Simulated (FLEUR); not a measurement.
# NaNiO2: which magnetic order is lowest, part 2 of 3

Aim: find out whether NaNiO2 carries moments, and which collinear order costs least.

FLEUR MaX-R8.1; PBEsol; all-electron FLAPW, Dirac cores, scalar-relativistic bands.

So far, largest spin moment in the muffin-tin sphere (μB): step 2 (start 1: ferro +) 0.735.

**3. Run 2 (antiferro q=(1/2,1/2,0) +-)**

Another pattern of signs weighs the neighbour shells otherwise.

The cell is doubled to 8 atoms to hold this order. The mesh is halved along the doubled vector, so that both cells sample the same points. The k list default-1 (kpts.xml, not shown) is a Γ-centred 4×8×4 mesh.

Contents of inp.xml:

```
<?xml version="1.0" encoding="UTF-8" standalone="no"?>
<fleurInput fleurInputVersion="0.39">
   <comment>
      NaNiO2
   </comment>
   <calculationSetup>
      <cutoffs Kmax="4.4" Gmax="13.2" GmaxXC="13.2" numbands="0"/>
      <scfLoop itmax="130" minDistance="0.00002" maxIterBroyd="15" imix="Anderson" alpha="0.05" precondParam="0.0" spinf="2.0" sdNocoIR="T"/>
      <coreElectrons ctail="T" frcor="F" kcrel="0" coretail_lmax="0"/>
      <xcFunctional name="PBEs" relativisticCorrections="F"/>
      <magnetism jspins="2"/>
      <soc l_soc="F" theta="0.0" phi="0.0" spav="F"/>
      <expertModes spex="0" secvar="F"/>
      <geometryOptimization l_f="F" forcealpha="1.0" forcemix="BFGS" epsdisp="0.00001" epsforce="0.00001"/>
      <ldaU l_linMix="F" mixParam="0.05" spinf="1.0"/>
   </calculationSetup>
   <cell>
      <bzIntegration valenceElectrons="78.0" mode="hist" fermiSmearingEnergy="0.00183747">
         <kPointListSelection listName="default-1"/>
         <xi:include xmlns:xi="http://www.w3.org/2001/XInclude" href="kpts.xml"> </xi:include>
      </bzIntegration>
      <xi:include xmlns:xi="http://www.w3.org/2001/XInclude" href="sym.xml"> </xi:include>
      <bulkLattice scale="1.0">
         <bravaisMatrix>
            <row-1>   10.0722402441179995    -5.4046167163559993     0.0000000000000000</row-1>
            <row-2>   10.0722402441179995     0.0000000000000000     0.0000000000000000</row-2>
            <row-3>   -3.6994398489547748     0.0000000000000000     9.8946013357109095</row-3>
         </bravaisMatrix>
      </bulkLattice>
   </cell>
   <atomSpecies>
      <species name="Sodium (Na)" element="Na" atomicNumber="11">
         <mtSphere radius="2.63" gridPoints="869" logIncrement="0.013"/>
         <atomicCutoffs lmax="10" lnonsphr="8"/>
         <electronConfig flipSpins="F">
            <coreConfig>(1s1/2)</coreConfig>
            <valenceConfig>(2s1/2) (2p1/2) (2p3/2) (3s1/2)</valenceConfig>
            <stateOccupation state="(3s1/2)" spinUp="0.500000" spinDown="0.500000"/>
         </electronConfig>
         <energyParameters s="3" p="3" d="3" f="4"/>
         <lo type="SCLO" l="0" n="2" eDeriv="0"/>
         <lo type="SCLO" l="1" n="2" eDeriv="0"/>
      </species>
      <species name="Nickel (Ni2.001" element="Ni" atomicNumber="28">
         <mtSphere radius="2.3" gridPoints="761" logIncrement="0.016"/>
         <atomicCutoffs lmax="8" lnonsphr="6"/>
         <electronConfig flipSpins="F">
            <coreConfig>(1s1/2) (2s1/2) (2p1/2) (2p3/2)</coreConfig>
            <valenceConfig>(3s1/2) (3p1/2) (3p3/2) (4s1/2) (3d3/2) (3d5/2)</valenceConfig>
            <stateOccupation state="(3d3/2)" spinUp="2.0" spinDown="1.2"/>
            <stateOccupation state="(3d5/2)" spinUp="3.0" spinDown="1.8"/>
         </electronConfig>
         <energyParameters s="4" p="4" d="3" f="4"/>
         <lo type="SCLO" l="0" n="3" eDeriv="0"/>
         <lo type="SCLO" l="1" n="3" eDeriv="0"/>
      </species>
      <species name="Nickel (Ni-2.001" element="Ni" atomicNumber="28">
         <mtSphere radius="2.3" gridPoints="761" logIncrement="0.016"/>
         <atomicCutoffs lmax="8" lnonsphr="6"/>
         <electronConfig flipSpins="F">
            <coreConfig>(1s1/2) (2s1/2) (2p1/2) (2p3/2)</coreConfig>
            <valenceConfig>(3s1/2) (3p1/2) (3p3/2) (4s1/2) (3d3/2) (3d5/2)</valenceConfig>
            <stateOccupation state="(3d3/2)" spinUp="1.2" spinDown="2.0"/>
            <stateOccupation state="(3d5/2)" spinUp="1.8" spinDown="3.0"/>
         </electronConfig>
         <energyParameters s="4" p="4" d="3" f="4"/>
         <lo type="SCLO" l="0" n="3" eDeriv="0"/>
         <lo type="SCLO" l="1" n="3" eDeriv="0"/>
      </species>
      <species name="Oxygen (O)" element="O" atomicNumber="8">
         <mtSphere radius="1.3" gridPoints="431" logIncrement="0.024"/>
         <atomicCutoffs lmax="6" lnonsphr="4"/>
         <electronConfig flipSpins="F">
            <coreConfig>(1s1/2)</coreConfig>
            <valenceConfig>(2s1/2) (2p1/2) (2p3/2)</valenceConfig>
            <stateOccupation state="(2p1/2)" spinUp="0.666667" spinDown="0.666667"/>
            <stateOccupation state="(2p3/2)" spinUp="1.333333" spinDown="1.333333"/>
         </electronConfig>
         <energyParameters s="2" p="2" d="3" f="4"/>
      </species>
   </atomSpecies>
   <atomGroups>
      <atomGroup species="Sodium (Na)">
         <relPos label="                   1">.0000000000 1.000/2.000 1.000/2.000</relPos>
         <force calculate="T" relaxXYZ="TTT"/>
      </atomGroup>
      <atomGroup species="Sodium (Na)">
         <relPos label="                   2">1.000/2.000 1.000/2.000 1.000/2.000</relPos>
         <force calculate="T" relaxXYZ="TTT"/>
      </atomGroup>
      <atomGroup species="Nickel (Ni2.001">
         <relPos label="                   3">.0000000000 .0000000000 .0000000000</relPos>
         <force calculate="T" relaxXYZ="TTT"/>
      </atomGroup>
      <atomGroup species="Nickel (Ni-2.001">
         <relPos label="                   4">1.000/2.000 .0000000000 .0000000000</relPos>
         <force calculate="T" relaxXYZ="TTT"/>
      </atomGroup>
      <atomGroup species="Oxygen (O)">
         <relPos label="                   5">.0000000000 .2780000000 -.2050000000</relPos>
         <relPos label="                   7">.0000000000 -.2780000000 .2050000000</relPos>
         <force calculate="T" relaxXYZ="TTT"/>
      </atomGroup>
      <atomGroup species="Oxygen (O)">
         <relPos label="                   6">1.000/2.000 .2780000000 -.2050000000</relPos>
         <relPos label="                   8">1.000/2.000 -.2780000000 .2050000000</relPos>
         <force calculate="T" relaxXYZ="TTT"/>
      </atomGroup>
   </atomGroups>
   <output dos="F" band="F" slice="F">
      <bandDOS minEnergy="-.5*Htr" maxEnergy="0.5*Htr" sigma="0.015" storeEVData="T"/>
      <plotting iplot="0" polar="F">
         <plot TwoD="T" vec1="  1.0  0.0  0.0" vec2="  0.0  1.0  0.0" vec3="  0.0  0.0  1.0" zero="  0.0  0.0  0.0" file="plot"/>
      </plotting>
      <moessbauerParams electricFieldGradient="F" isomerShift="F" coreHyperfine="F" valenceHyperfine="F"/>
   </output>
</fleurInput>
```

Contents of crystal.txt:

```
NaNiO2
&input film=F cartesian=F /
5.33000000000  -2.86000000000  0.00000000000
5.33000000000  0.00000000000  0.00000000000
-1.95765926120  0.00000000000  5.23599753790
1.8897261246
1.0 1.0 1.0

8
11 0.00000000000  0.50000000000  0.50000000000
11 0.50000000000  0.50000000000  0.50000000000
28 0.00000000000  0.00000000000  0.00000000000 : 2.001
28 0.50000000000  0.00000000000  0.00000000000 : -2.001
8 0.00000000000  0.27800000000  0.79500000000
8 0.50000000000  0.27800000000  0.79500000000
8 0.00000000000  0.72200000000  0.20500000000
8 0.50000000000  0.72200000000  0.20500000000

&kpt div1=4 div2=8 div3=4 gamma=T /
```

On the command line:

```
OMP_NUM_THREADS=1 inpgen -f crystal.txt > inpgen.log  # inp.xml is then edited as shown
OMP_NUM_THREADS=1 mpirun -n 4 fleur_MPI > fleur.log
```

What it wrote:

```text
[banner, memory and clock lines left out]
Welcome to FLEUR        (www.flapw.de)
      MaX-Release 8.1          (www.max-centre.eu)

 ========== k-point set info ==========
 Selected k-point list: default-1
 k-point list type: mesh
 4 x 8 x 4
 Number of k points: 68

 ------------Calculation Setup---------------------------
 Number of PE/node        :            4
 Number of OMP-threads    :            1
 k-points in parallel     :            4
 pe's per k-point         :            1
 No of k-point loops      :           17
 Eigenvalue solver        :       lapack
 Number of basis functions:          848
 Approximate size of matrices (H+S) per k-point:         0.011 GB
 Iteration:     1   Distance:      31.77976552 me/bohr^3
 Iteration:     2   Distance:      27.46801477 me/bohr^3
 Iteration:     3   Distance:      24.42021691 me/bohr^3
 Iteration:     4   Distance:      20.20577022 me/bohr^3
 Iteration:     5   Distance:      15.05662966 me/bohr^3
 Iteration:     6   Distance:       8.52574686 me/bohr^3
 Iteration:     7   Distance:       4.35144185 me/bohr^3
 Iteration:     8   Distance:       3.01445669 me/bohr^3
 Iteration:     9   Distance:       2.64131478 me/bohr^3
 Iteration:    10   Distance:       1.21013501 me/bohr^3
 Iteration:    11   Distance:       0.88837489 me/bohr^3
 Iteration:    12   Distance:       0.20195279 me/bohr^3
 Iteration:    13   Distance:       0.15399590 me/bohr^3
 Iteration:    14   Distance:       0.08351764 me/bohr^3
 Iteration:    15   Distance:       0.06175103 me/bohr^3
 Iteration:    16   Distance:       0.05777758 me/bohr^3
 Iteration:    17   Distance:       0.05151044 me/bohr^3
 Iteration:    18   Distance:       0.02301282 me/bohr^3
 Iteration:    19   Distance:       0.00639227 me/bohr^3
 Iteration:    20   Distance:       0.00605429 me/bohr^3
 Iteration:    21   Distance:       0.00197587 me/bohr^3
 Iteration:    22   Distance:       0.00073038 me/bohr^3
 Iteration:    23   Distance:       0.00093840 me/bohr^3
 Iteration:    24   Distance:       0.00072007 me/bohr^3
 Iteration:    25   Distance:       0.00057319 me/bohr^3
 Iteration:    26   Distance:       0.00023188 me/bohr^3
 Iteration:    27   Distance:       0.00021310 me/bohr^3
 Iteration:    28   Distance:       0.00005037 me/bohr^3
 Iteration:    29   Distance:       0.00000648 me/bohr^3

 ********************************************************************
 Run finished successfully
 Stop message:
   all done
 ********************************************************************

--- out.xml (last complete iteration) ---
<iteration numberForCurrentRun="   29" overallNumber="   29">
         [... left out ...]
         <bandgap value="0.0312468480" units="eV"/>
         <sumValenceSingleParticleEnergies value="-50.2064865935" units="Htr"/>
         <FermiEnergy value="0.2624045298" units="Htr"/>
         <valenceDensity>
            <mtCharges spin="1">
               <mtCharge atomType="1" total="4.3171050" s="1.0848518" p="3.1051869" d="0.0821395" f="0.0301550"/>
               <mtCharge atomType="2" total="4.2998228" s="1.0771428" p="3.0991758" d="0.0789098" f="0.0296717"/>
               <mtCharge atomType="3" total="8.9085242" s="1.1883637" p="3.2332581" d="4.4231274" f="0.0466092"/>
               <mtCharge atomType="4" total="8.1644694" s="1.1815361" p="3.2323954" d="3.6856357" f="0.0474104"/>
               <mtCharge atomType="5" total="2.0581212" s="0.6449688" p="1.4110206" d="0.0018803" f="0.0002094"/>
               <mtCharge atomType="6" total="1.9821491" s="0.6416811" p="1.3383623" d="0.0018473" f="0.0002143"/>
            </mtCharges>
            <mtCharges spin="2">
               <mtCharge atomType="1" total="4.2998228" s="1.0771428" p="3.0991758" d="0.0789098" f="0.0296717"/>
               <mtCharge atomType="2" total="4.3171050" s="1.0848518" p="3.1051869" d="0.0821395" f="0.0301550"/>
               <mtCharge atomType="3" total="8.1644694" s="1.1815361" p="3.2323954" d="3.6856357" f="0.0474104"/>
               <mtCharge atomType="4" total="8.9085242" s="1.1883637" p="3.2332581" d="4.4231274" f="0.0466092"/>
               <mtCharge atomType="5" total="1.9821491" s="0.6416811" p="1.3383623" d="0.0018473" f="0.0002143"/>
               <mtCharge atomType="6" total="2.0581212" s="0.6449687" p="1.4110206" d="0.0018803" f="0.0002094"/>
            </mtCharges>
            <spinDependentCharge spin="1" total="39.0000000" interstitial="5.2295381" mtSpheres="33.7704619"/>
            <spinDependentCharge spin="2" total="39.0000000" interstitial="5.2295381" mtSpheres="33.7704619"/>
            <totalCharge value="78.0000000000"/>
         </valenceDensity>
         [... left out ...]
         <magneticMomentsInMTSpheres units="muBohr">
            <globalMagMoment atomType="1" vec="0.00000   0.00000   0.01728"/>
            <localMagMoment atomType="1" vec="0.00000   0.00000   0.01728"/>
            <globalMagMoment atomType="2" vec="0.00000   0.00000  -0.01728"/>
            <localMagMoment atomType="2" vec="0.00000   0.00000  -0.01728"/>
            <globalMagMoment atomType="3" vec="0.00000   0.00000   0.74405"/>
            <localMagMoment atomType="3" vec="0.00000   0.00000   0.74405"/>
            <globalMagMoment atomType="4" vec="0.00000   0.00000  -0.74405"/>
            <localMagMoment atomType="4" vec="0.00000   0.00000  -0.74405"/>
            <globalMagMoment atomType="5" vec="0.00000   0.00000   0.07597"/>
            <localMagMoment atomType="5" vec="0.00000   0.00000   0.07597"/>
            <globalMagMoment atomType="6" vec="0.00000   0.00000  -0.07597"/>
            <localMagMoment atomType="6" vec="0.00000   0.00000  -0.07597"/>
         </magneticMomentsInMTSpheres>
         [... left out ...]
         <totalEnergy value="    -3663.2234037825" units="Htr">
            <sumOfEigenvalues value="    -2057.8545636935">
               <coreElectrons value="-2007.6480771000"/>
               <valenceElectrons value="-50.2064865935"/>
            </sumOfEigenvalues>
            <densityCoulombPotentialIntegral value="-5524.9952752573"/>
            <densityEffectivePotentialIntegral value="-5767.6161688425"/>
            <chargeDenXCDenIntegral value="-185.5568092220"/>
            <FockExchangeEnergyValence value="0.0000000000"/>
            <FockExchangeEnergyCore value="0.0000000000"/>
         [... left out ...]
            <tkbTimesEntropy value="0.0007999661"/>
            <freeEnergy value="-3663.2242037486"/>
            <extrapolationTo0K value="-3663.2238037656"/>
         </totalEnergy>
         <densityConvergence units="me/bohr^3">
            <chargeDensity spin="1" distance="0.0000045561"/>
            <chargeDensity spin="2" distance="0.0000044626"/>
            <overallChargeDensity distance="0.0000062751"/>
            <spinDensity distance="0.0000064784"/>
         </densityConvergence>
      </iteration>
```

The job ended after 6 min (4 MPI ranks of Intel Xeon Platinum 8375C at 2.90GHz (Ice Lake), shared host; peak memory 0.86 GiB).

Spin moment in the muffin-tin sphere by atom:

```
atom  spin moment in the muffin-tin sphere (μB)
 Na1                                      0.017
 Na2                                     -0.017
 Ni3                                      0.744
 Ni4                                     -0.744
  O5                                      0.076
  O6                                     -0.076
  O7                                      0.076
  O8                                     -0.076
```

This step gave:

* free energy: -99681.4087 eV
* program's band gap on this mesh (in a metal only a level spacing): 0.03125 eV
* magnetization: 0 μB
* final state: antiferromagnetic

It lies 18.8 meV a seeded atom over the first start, and its largest moment is 0.744 μB against 0.735 μB.

**4. Start 3: antiferro q=(0,1/2,1/2) +-**

An opposed order shows whether neighbours prefer unlike signs.

The cell is doubled to 8 atoms to hold this order. Its mesh is not equivalent to the first one. The k list default-1 (kpts.xml, not shown) is a Γ-centred 8×4×4 mesh.

inp.xml, as its differences from that of step 3:

```diff
@@ -24,5 +24,5 @@
          <bravaisMatrix>
-            <row-1>   10.0722402441179995    -5.4046167163559993     0.0000000000000000</row-1>
-            <row-2>   10.0722402441179995     0.0000000000000000     0.0000000000000000</row-2>
-            <row-3>   -3.6994398489547748     0.0000000000000000     9.8946013357109095</row-3>
+            <row-1>    5.0361201220589997    -2.7023083581779996     0.0000000000000000</row-1>
+            <row-2>   10.0722402441179995     5.4046167163559993     0.0000000000000000</row-2>
+            <row-3>    1.3366802731042249     2.7023083581779996     9.8946013357109095</row-3>
          </bravaisMatrix>
@@ -83,3 +83,3 @@
       <atomGroup species="Sodium (Na)">
-         <relPos label="                   1">.0000000000 1.000/2.000 1.000/2.000</relPos>
+         <relPos label="                   1">1.000/2.000 .0000000000 1.000/2.000</relPos>
          <force calculate="T" relaxXYZ="TTT"/>
@@ -95,3 +95,3 @@
       <atomGroup species="Nickel (Ni-2.001">
-         <relPos label="                   4">1.000/2.000 .0000000000 .0000000000</relPos>
+         <relPos label="                   4">.0000000000 1.000/2.000 .0000000000</relPos>
          <force calculate="T" relaxXYZ="TTT"/>
@@ -99,4 +99,4 @@
       <atomGroup species="Oxygen (O)">
-         <relPos label="                   5">.0000000000 .2780000000 -.2050000000</relPos>
-         <relPos label="                   7">.0000000000 -.2780000000 .2050000000</relPos>
+         <relPos label="                   5">.2780000000 -.2585000000 -.2050000000</relPos>
+         <relPos label="                   7">-.2780000000 .2585000000 .2050000000</relPos>
          <force calculate="T" relaxXYZ="TTT"/>
@@ -104,4 +104,4 @@
       <atomGroup species="Oxygen (O)">
-         <relPos label="                   6">1.000/2.000 .2780000000 -.2050000000</relPos>
-         <relPos label="                   8">1.000/2.000 -.2780000000 .2050000000</relPos>
+         <relPos label="                   6">.2780000000 .2415000000 -.2050000000</relPos>
+         <relPos label="                   8">-.2780000000 -.2415000000 .2050000000</relPos>
          <force calculate="T" relaxXYZ="TTT"/>
```

Contents of crystal.txt:

```
NaNiO2
&input film=F cartesian=F /
2.66500000000  -1.43000000000  0.00000000000
5.33000000000  2.86000000000  0.00000000000
0.70734073880  1.43000000000  5.23599753790
1.8897261246
1.0 1.0 1.0

8
11 0.50000000000  0.00000000000  0.50000000000
11 0.50000000000  0.50000000000  0.50000000000
28 0.00000000000  0.00000000000  0.00000000000 : 2.001
28 0.00000000000  0.50000000000  0.00000000000 : -2.001
8 0.27800000000  0.74150000000  0.79500000000
8 0.27800000000  0.24150000000  0.79500000000
8 0.72200000000  0.25850000000  0.20500000000
8 0.72200000000  0.75850000000  0.20500000000

&kpt div1=8 div2=4 div3=4 gamma=T /
```

What it wrote:

```text
[banner, memory and clock lines left out]
Welcome to FLEUR        (www.flapw.de)
      MaX-Release 8.1          (www.max-centre.eu)

 ========== k-point set info ==========
 Selected k-point list: default-1
 k-point list type: mesh
 8 x 4 x 4
 Number of k points: 68

 [... set-up left out ...]
 Iteration:     1   Distance:      31.89702414 me/bohr^3
 Iteration:     2   Distance:      28.69853243 me/bohr^3
 Iteration:     3   Distance:      27.17283556 me/bohr^3
 Iteration:     4   Distance:      20.26943432 me/bohr^3
 Iteration:     5   Distance:       9.26864176 me/bohr^3
[...]
<sumOfEigenvalues value="    -2057.8801988471">
               <coreElectrons value="-2007.6544903672"/>
               <valenceElectrons value="-50.2257084799"/>
            </sumOfEigenvalues>
         [... left out ...]
            <freeEnergy value="-3663.2243075567"/>
            <extrapolationTo0K value="-3663.2239758285"/>
         </totalEnergy>
         <densityConvergence units="me/bohr^3">
            <chargeDensity spin="1" distance="0.0000109499"/>
            <chargeDensity spin="2" distance="0.0000109565"/>
            <overallChargeDensity distance="0.0000143233"/>
            <spinDensity distance="0.0000165751"/>
         </densityConvergence>
      </iteration>
```

Run time: 5.1 min. Hardware: 4 MPI ranks; peak memory 0.84 GiB.

Spin moment in the muffin-tin sphere by atom:

```
atom  spin moment in the muffin-tin sphere (μB)
 Na1                                     -0.017
 Na2                                      0.017
 Ni3                                      0.730
 Ni4                                     -0.730
  O5                                     -0.091
  O6                                      0.091
  O7                                     -0.091
  O8                                      0.091
```

Numbers from this step:

- free energy: -99681.4115 eV
- program's band gap on this mesh (in a metal only a level spacing): 0.07841 eV
- magnetization: 0 μB
- final state: antiferromagnetic

It lies 17.4 meV a seeded atom over the first start, and its largest moment is 0.730 μB against 0.735 μB.

(Part 2 of 3 ends here.)

[Logs and program files are shortened in this print: banners, set-up blocks, solver, clock and traceback lines can be left out without a mark of their own.]

[Logs are printed without paths, hosts, clocks, repeated set-up lines and the standing remarks that a program may print on its own settings, such as how far it seeks lower states.]

[Hosts, paths, dates, database ids (printed as entryN), source tags and the programs' standing remarks are cut or masked in the printed files.]

[Where a cell is said to come from a database of computed structures, the database is the Materials Project.]
